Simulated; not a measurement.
# V_Rb (+1) in a 36-atom cell of Rb2Ni3S4 (Fmmm), part 3 of 4

One charge state (+1) of a vacancy in Rb2Ni3S4 (Fmmm), run in a cell of 36 host atoms with 1 Rb taken out.

Plane-wave PAW DFT, PBEsol; relaxation and single points of a defect supercell at fixed charge in a uniform background.

So far: Starting point; Geometry, PBEsol; Relaxation.

**4. Single point**

Level of this step: plane-wave PAW DFT, PBEsol; single point of a charged defect supercell on the structure relaxed with PBEsol.

This run also reports how far each state near the gap is spread, and the spin density at the nuclei.

File qp1_M2.point/input.yaml:

```yaml
crystal:
  checkpoint: "../qp1_M2.relax_smeared.run"
  host: checkpoint
total_charge: 1
basis:
  ecutwfc: 420
  xc_grid: 2
hamiltonian:
  xc: pbesol
kpoints:
  mp_grid: { grid: [1, 1, 1] }
magnetization:
  spin_polarized: true
  initial_magnetization: 2
  spin_locking: { lock_magnetization: hard }
scf:
  occupations: { method: fermi_dirac, width: 0.01 }
  max_iter: 100
output:
  forces: true
  eigenvalues: true
  charged_corrections:
    epsilon: [8.51, 8.48, 4.74]
    static_epsilon: [11.03, 10.99, 8.53]
    defect_position: [0.331068, 0.331068, 0.32427]
  eigenstates: { localisation: true }
  populations: true
  efg: {}
checkpoint:
  read: "../qp1_M2.relax_smeared.run"
  write: "../qp1_M2.point.run"
  compress: false
  write_wavefunctions: false
  write_every: 100000
```

Launch:

```sh
> dft run input.yaml --threads 4 --pin off --max-ram 6594MiB --backend cpu --events-out ev --progress --plain --runs-dir out
```

Numbers of over 12 decimals in the logs are rounded to 6 here.

Output:

```text
[...]
crystal.checkpoint: the structure is that of <dir>, a `relax` run, at its step 11: its result, under pbesol at a charge of 1 e; 35 atoms read, 0 with a starting moment; crystal.structure_sha256 for this input is
Rb: output.efg is read without spin–orbit coupling, which moves field gradients at and beside such atoms by some per cent and up to a factor of two; PAW files take it under magnetization.noncollinear and magnetization.spin_orbit
[...]
Crystal: 35 atoms, lattice volume = 779.007 Å³
Basis set: ecut = 420 eV, 15247 PW (Γ), exchange–correlation on 160×160×100 points (8 copies of the dense FFT grid, shifted against one another)
Bands: 226, of which v1, the nominal top of the filled ones, is band 187 counted from 1 (186 counted from 0)
Symmetry: 1 space group operations
[...]
k-points: 1
[...]
Stability of the state it starts from, as read at its close in the collinear treatment: not read negative (Ritz values of 1 − χ₀K, real part plus size of imaginary part, from 1.0 to 1.2, by its mixing steps under no symmetry); [...]
[...]
SCF iter   1: F=—  HF=-106368.726635 eV  |F-HF|=—  |Δ(HF+E_count)|=         —  Δρ=3.94e-7 (↑9.94e-8 ↓3.94e-7)  dr2=1.96e-9  dr2_m=2.41e-10  M=2.000 μB ∫|m|=2.219 μB  β_m=0.30  ethr=1.65e-12  ⟨swp⟩=5.5  Hψ=1159  notcnv=0
[...]
SCF iter   2: F=-106368.726635 eV  HF=-106368.726635 eV  |F-HF|=7.26e-9  |Δ(HF+E_count)|=  2.76e-10  Δρ=7.53e-7 (↑2.43e-7 ↓7.53e-7)  dr2=7.67e-9  dr2_m=5.50e-10  M=2.000 μB ∫|m|=2.219 μB  ethr=1.00e-12  ⟨swp⟩=2.0  Hψ=814  notcnv=0
SCF 1 converged in 2 iterations: F = -106368.726635 eV  dr2 = 7.67e-9
[...]
SCF converged after 2 iterations
[...]
Magnetization: 2.0000 μB (188.0000 up, 186.0000 down)
Absolute magnetization: 2.2167 μB (∫|ρ↑−ρ↓|, with the PAW one-centre terms)
[...]
Per-site moments (μB) at R_I (Å): [(0.000774509, 1.362821), (0.198967, 0.895411), (0.087941, 0.897940), [... 32 left out ...]
Free energy (F): -106368.726635 eV
[...]
Internal energy: -106368.725980 eV  (E = F + TS)
E sigma→0 (E₀):  -106368.726308 eV
Entropy (-TS):   -0.000655 eV (-0.019 meV/atom)
Fermi energy:    6.859475 (↑ 7.335528, ↓ 6.859439) eV
[...]
--- Forces (eV/Å), atoms counted from 1 ---
  atom   1  Rb     0.00096568    -0.00037877    -0.00006077
  atom   2  Ni     0.00197117    -0.00045792    -0.00151881
  atom   3  Ni     0.00520982    -0.00090383    -0.00083675
  [... 1 atom left out ...]
  atom   5  S     -0.00170525     0.00132926    -0.00193628
  [... 1 atom left out ...]
  atom   7  S     -0.00010317     0.00063742    -0.00100790
  [... 4 atoms left out ...]
  atom  12  Ni    -0.00161195    -0.00530806     0.00220979
  [... 1 atom left out ...]
  atom  14  S     -0.00077443     0.00124990     0.00230348
  [... 1 atom left out ...]
  atom  16  S     -0.00033370     0.00246414     0.00047850
  [... 6 atoms left out ...]
  atom  23  S      0.00059237     0.00147467    -0.00040487
  [... 1 atom left out ...]
  atom  25  S     -0.00031095    -0.00172232    -0.00067405
  [... 1 atom left out ...]
  atom  27  Rb    -0.00006914     0.00058143     0.00043717
  [... 8 atoms left out ...]
  max |Σ_I F_I| component: 1.21e-5 eV/Å
--- PAW observables at the nuclei: V_zz in 10²¹ V/m², potentials from the cell's mean, atoms counted from 1 ---
  atom   1  Rb V_zz =    -1.932093   η = 0.6577   by run symmetry: allowed
            electrostatic potential = -5306.214607 V   contact ρ = 361342.406676 e/Å³   contact ρ_s (e/Å³): all electrons -0.035874, valence -0.035798
  [... 2 lines on atoms farther from the defect left out ...]
  atom   3  Ni V_zz =    -8.936733   η = 0.2704   by run symmetry: allowed
[...]
atom   5  S  V_zz =    -2.744459   η = 0.2681   by run symmetry: allowed
[...]
atom   7  S  V_zz =    -2.834002   η = 0.2845   by run symmetry: allowed
[...]
atom  12  Ni V_zz =    -8.839926   η = 0.3166   by run symmetry: allowed
[...]
atom  14  S  V_zz =    -3.422651   η = 0.6186   by run symmetry: allowed
[...]
atom  16  S  V_zz =    -3.282047   η = 0.7417   by run symmetry: allowed
[...]
atom  23  S  V_zz =    -2.914564   η = 0.7976   by run symmetry: allowed
[...]
atom  25  S  V_zz =    -3.158780   η = 0.6903   by run symmetry: allowed
[...]
atom  27  Rb V_zz =    +2.112812   η = 0.5003   by run symmetry: allowed
[...]
F Makov-Payne    = n/a  (the rows are of the electrons' constant alone; dft place-levels tells what screens the charge)
[...]
--- Band table (eV) ---
[...]
--- Löwdin populations: 35 sites ---
  site symbol       q [e]    m [muB]
     0     Rb      8.2618    -0.0015
     1     Ni     17.4548     0.1887
     2     Ni     17.4852     0.0851
  [... 1 atom left out ...]
     4      S      6.4342     0.0177
  [... 1 atom left out ...]
     6      S      6.4288     0.0241
  [... 4 atoms left out ...]
    11     Ni     17.4907     0.0789
  [... 1 atom left out ...]
    13      S      6.4063     0.0585
  [... 1 atom left out ...]
    15      S      6.4140     0.0529
  [... 6 atoms left out ...]
    22      S      6.4050     0.0514
  [... 1 atom left out ...]
    24      S      6.3976     0.0565
  [... 1 atom left out ...]
    26     Rb      8.2434    -0.0005
  [... 8 atoms left out ...]
  spilling = 0.009005 (of n_electrons = 374.000000)
```

The job ended after 12 s (4 threads of Arm Neoverse V2, shared host; peak memory 1.3 GiB; 45 s of CPU time).

From eigenstates.tsv, first k-point; energies on the run's zero. The participation number counts the atoms that a state is spread over, of 35; bands count from 0.

| spin | band | energy (eV) | occupation | participation | largest share on | share |
| --- | --- | --- | --- | --- | --- | --- |
| down | 180 | 6.610 | 1.00 | 10.0 | Ni22 | 0.14 |
| down | 181 | 6.639 | 1.00 | 9.3 | Ni20 | 0.20 |
| down | 182 | 6.699 | 1.00 | 10.1 | Ni30 | 0.22 |
| down | 183 | 6.759 | 1.00 | 11.9 | Ni29 | 0.14 |
| down | 184 | 6.770 | 1.00 | 11.0 | Ni11 | 0.19 |
| down | 185 | 6.806 | 0.99 | 12.4 | Ni12 | 0.16 |
| down | 186 | 6.912 | 0.01 | 20.4 | Ni29 | 0.09 |
| down | 187 | 6.963 | 0.00 | 18.1 | Ni2 | 0.13 |
| down | 188 | 7.983 | 0.00 | 21.1 | Ni13 | 0.10 |
| down | 189 | 8.017 | 0.00 | 21.3 | Ni21 | 0.12 |
| down | 190 | 8.076 | 0.00 | 23.0 | Ni30 | 0.08 |
| up | 182 | 6.579 | 1.00 | 11.3 | Ni30 | 0.20 |
| up | 183 | 6.624 | 1.00 | 12.0 | Ni30 | 0.16 |
| up | 184 | 6.642 | 1.00 | 11.4 | Ni11 | 0.19 |
| up | 185 | 6.656 | 1.00 | 12.1 | Ni3 | 0.16 |
| up | 186 | 6.719 | 1.00 | 20.0 | Ni12 | 0.11 |
| up | 187 | 6.757 | 1.00 | 20.4 | Ni11 | 0.09 |
| up | 188 | 7.914 | 0.00 | 19.1 | Ni13 | 0.12 |
| up | 189 | 7.947 | 0.00 | 16.7 | Ni21 | 0.16 |
| up | 190 | 7.984 | 0.00 | 20.6 | Ni30 | 0.10 |
| up | 191 | 8.111 | 0.00 | 17.1 | Ni4 | 0.13 |
| up | 192 | 8.167 | 0.00 | 19.8 | Ni3 | 0.13 |

Under PBEsol at the zone centre alone, the highest filled state is spin down, spread over 12 of 35 atoms, and the lowest empty one, 0.11 eV above it, is spin down, spread over 20 of 35 atoms.

Valence electrons by atom (Löwdin), nearest atoms first, with the excess over far atoms of the same element, which can also hold differences between inequivalent host sites (the log counts sites from 0):

| atom | distance from the centre (Å) | electrons | excess |
| --- | --- | --- | --- |
| S7 | 3.34 | 6.429 | -0.024 |
| S5 | 3.36 | 6.434 | -0.018 |
| S14 | 3.41 | 6.406 | -0.046 |
| S23 | 3.41 | 6.405 | -0.047 |
| S25 | 3.42 | 6.398 | -0.055 |
| S16 | 3.43 | 6.414 | -0.038 |
| Rb27 | 3.46 | 8.243 | -0.016 |
| Ni12 | 3.58 | 17.491 | -0.004 |

The largest moments in the atoms' spheres: Ni2 0.20, Ni29 0.18, Ni13 0.12, Ni21 0.12, Ni31 0.12, Ni22 0.11 μB.

Isotropic hyperfine couplings from the contact spin densities (Fermi contact term with core polarisation, no dipolar part), the largest:

| atom | isotope | distance from the centre (Å) | contact spin density (e/Å³) | A (MHz) |
| --- | --- | --- | --- | --- |
| Ni2 | 61Ni | 3.74 | -0.274 | 8.1 |
| Ni29 | 61Ni | 3.70 | -0.256 | 7.6 |
| Ni31 | 61Ni | 5.45 | -0.141 | 4.2 |
| Ni22 | 61Ni | 3.61 | -0.134 | 4.0 |
| Ni21 | 61Ni | 5.45 | 0.132 | -3.9 |
| S35 | 33S | 5.43 | 0.150 | 3.8 |
| Ni4 | 61Ni | 3.63 | -0.126 | 3.7 |
| Ni20 | 61Ni | 5.36 | -0.126 | 3.7 |
| Ni30 | 61Ni | 5.44 | 0.125 | -3.7 |
| Ni13 | 61Ni | 5.44 | -0.123 | 3.6 |

**5. One more run at this charge**

The same structure is run with another model, to see what that does to the forces and levels; the change is named below.

File qp1_M2.try0/input.yaml:

```yaml
crystal:
  lattice:
    - [5.80957723, 9.85277323, 0.0]
    - [5.80957723, -9.85277323, 0.0]
    - [-2.90478861, 0.0, -6.80468821]
  atoms:
    - { symbol: Rb, position: [0.18173508, 0.18306248, 0.66303271] }
    - { symbol: Ni, position: [-0.01313324, -0.01161398, -0.00220657] }
    - { symbol: Ni, position: [0.24781523, -0.00026033, -0.00045279] }
    - { symbol: Ni, position: [-0.00435719, 0.25148087, -0.00010501] }
    - { symbol: S, position: [0.13567942, 0.46911898, 0.21128866] }
[... 1 atom line left out ...]
    - { symbol: S, position: [0.46533643, 0.13449865, 0.21053538] }
[... 4 atom lines left out ...]
    - { symbol: Ni, position: [0.25105827, 0.50257808, 0.00488832] }
[... 1 atom line left out ...]
    - { symbol: S, position: [0.1338467, 0.9694225, 0.20665412] }
[... 1 atom line left out ...]
    - { symbol: S, position: [0.46879434, 0.63775167, 0.21156901] }
[... 5 atom lines left out ...]
    - { symbol: Ni, position: [0.50505858, 0.2495178, 0.00456636] }
    - { symbol: S, position: [0.63550027, 0.46780767, 0.21023045] }
[... 1 atom line left out ...]
    - { symbol: S, position: [0.96798581, 0.13620608, 0.20547789] }
[... 1 atom line left out ...]
    - { symbol: Rb, position: [0.63972361, 0.64017859, 0.64448095] }
[... 7 atom lines left out ...]
    - { symbol: S, position: [0.86313261, 0.53265419, 0.79252079] }
  host:
    repeats: [2, 2, 1]
    atoms:
      - { symbol: Rb, position: [0.34094938, 0.34094938, 0.68189876] }
      - { symbol: Rb, position: [0.65905062, 0.65905062, 0.31810124] }
      # ... 7 more atoms of the perfect host
total_charge: 1
basis:
  ecutwfc: 420
  xc_grid: 2
hamiltonian:
  xc: pbesol
  hubbard: { sites: [{ species: Ni, l: d, u_eff: 5.0 }], double_counting: fll }
kpoints:
  mp_grid: { grid: [1, 1, 1] }
magnetization:
  spin_polarized: true
  initial_magnetization: 2
  spin_locking: { lock_magnetization: hard }
scf:
  occupations: { method: tetrahedron_uncorrected }
  max_iter: 100
output:
  forces: true
  eigenvalues: true
  charged_corrections:
    epsilon: [8.51, 8.48, 4.74]
    static_epsilon: [11.03, 10.99, 8.53]
    defect_position: [0.331068, 0.331068, 0.32427]
```

Output:

```text
[...]
Warning: scf.occupations.method: one k-point leaves the tetrahedra no width, so the bands are filled by fermi_dirac at 0.0002 eV. [...]
Rb: projections on atomic orbitals take those of the free atom [Ar 3d10] 4s2 4p6 5s1, of charge +0.00 (hamiltonian.pseudopotentials.projection_atoms); the dataset's partial waves leave at most 2.5e-6 of an orbital's norm unspanned inside its sphere
Ni: projections on atomic orbitals take those of the free atom [Ne] 3s2 3p6 3d8 4s2, of charge +0.00 (hamiltonian.pseudopotentials.projection_atoms); the dataset's partial waves leave at most 1.6e-6 of an orbital's norm unspanned inside its sphere
S: projections on atomic orbitals take those of the free atom [Ne] 3s2 3p4, of charge +0.00 (hamiltonian.pseudopotentials.projection_atoms); the dataset's partial waves leave at most 1.6e-7 of an orbital's norm unspanned inside its sphere
[...]
Crystal: 35 atoms, lattice volume = 779.007 Å³
Basis set: ecut = 420 eV, 15247 PW (Γ), exchange–correlation on 160×160×100 points (8 copies of the dense FFT grid, shifted against one another)
Bands: 226, of which v1, the nominal top of the filled ones, is band 187 counted from 1 (186 counted from 0)
Symmetry: 1 space group operations
[...]
k-points: 1
[...]
Starting moments: Σ|m| = 2 μB on 35 of 35 sites
[...]
SCF iter   1: F=—  HF=-106373.501886 eV  |F-HF|=—  |Δ(HF+E_count)|=         —  Δρ=9.15e-2 (↑8.57e-2 ↓9.15e-2)  dr2=2.37e2  dr2_m=9.04e-2  M=2.000 μB ∫|m|=2.025 μB  β_m=0.30  ethr=3.10e-3  ⟨swp⟩=5.0  Hψ=1600  notcnv=0  defer=46
[...]
SCF iter  58: F=-106344.216256 eV  HF=-106344.216256 eV  |F-HF|=3.95e-8  |Δ(HF+E_count)|=   1.72e-9  Δρ=2.04e-6 (↑5.48e-7 ↓2.04e-6)  dr2=4.68e-8  dr2_m=5.00e-9  M=2.000 μB ∫|m|=2.380 μB  ethr=2.30e-12  ⟨swp⟩=9.0  Hψ=2266  notcnv=0
SCF 1 converged in 58 iterations: F = -106344.216256 eV  dr2 = 4.68e-8
[...]
SCF converged after 58 iterations
[...]
Magnetization: 2.0000 μB (188.0000 up, 186.0000 down)
Absolute magnetization: 2.3969 μB (∫|ρ↑−ρ↓|, with the PAW one-centre terms)
[...]
Per-site moments (μB) at R_I (Å): [(0.00109037, 1.362821), (0.712083, 0.895411), (0.00148681, 0.897940), [... 32 left out ...]
Free energy (F): -106344.216256 eV
[...]
Internal energy: -106344.216256 eV  (E = F + TS)
E sigma→0 (E₀):  -106344.216256 eV
Fermi energy:    6.440846 (↑ 6.819301, ↓ 6.433550) eV
[...]
--- Forces (eV/Å), atoms counted from 1 ---
  atom   1  Rb     0.00484307     0.00344661     0.04269938
  atom   2  Ni     0.32185491    -0.07307292    -0.02579637
  atom   3  Ni    -0.05728097    -0.03397457     0.03191782
  [... 1 atom left out ...]
  atom   5  S     -0.06380263    -0.02395831    -0.12851787
  [... 1 atom left out ...]
  atom   7  S      0.09202727     0.03513520    -0.15648409
  [... 4 atoms left out ...]
  atom  12  Ni     0.07322772     0.02515623     0.01430371
  [... 1 atom left out ...]
  atom  14  S     -0.06249759     0.03784101    -0.35486226
  [... 1 atom left out ...]
  atom  16  S      0.08444504    -0.06661459    -0.41099205
  [... 6 atoms left out ...]
  atom  23  S      0.07773939     0.12597603    -0.40873327
  [... 1 atom left out ...]
  atom  25  S     -0.06024154    -0.08139644    -0.37535992
  [... 1 atom left out ...]
  atom  27  Rb    -0.00011752    -0.00147652     0.06644131
  [... 8 atoms left out ...]
  max |Σ_I F_I| component: 3.96e-5 eV/Å
[...]
--- Band table (eV) ---
[...]
Occupation matrices written to <dir>
```

It took 70 s on 4 threads; peak memory 1.4 GiB.

In the SCF lines HF is the Harris–Foulkes energy and dr2 the Hartree energy of the density residual, in eV; the loop may stop once dr2 is under the threshold and the program's other checks hold. Hψ counts applications of the Hamiltonian.

The change under test: scf.occupations.width = null (was 0.01), scf.occupations.method = "tetrahedron_uncorrected" (was "fermi_dirac") and hamiltonian.hubbard. Keys that steer the run, such as step limits, occupations and the start, can differ too, as the input shows.

With another functional, other potentials or another cell content the total energies don't compare. The largest force component is 0.411 eV/Å.

[end of part 3 of 4]

[Logs are printed without paths, hosts, clocks, repeated set-up lines and the standing remarks that a program may print on its own settings, such as how far it seeks lower states.]

[Hosts, paths, dates, database ids (printed as entryN), source tags and the programs' standing remarks are cut or masked in the printed files.]

[A defect's name tells the site on which it was built; relaxed atoms can leave that site.]

[For some hosts the program warned that the k-mesh of the response run may be too coarse for force constants and the static dielectric constant; such warnings are not shown here.]
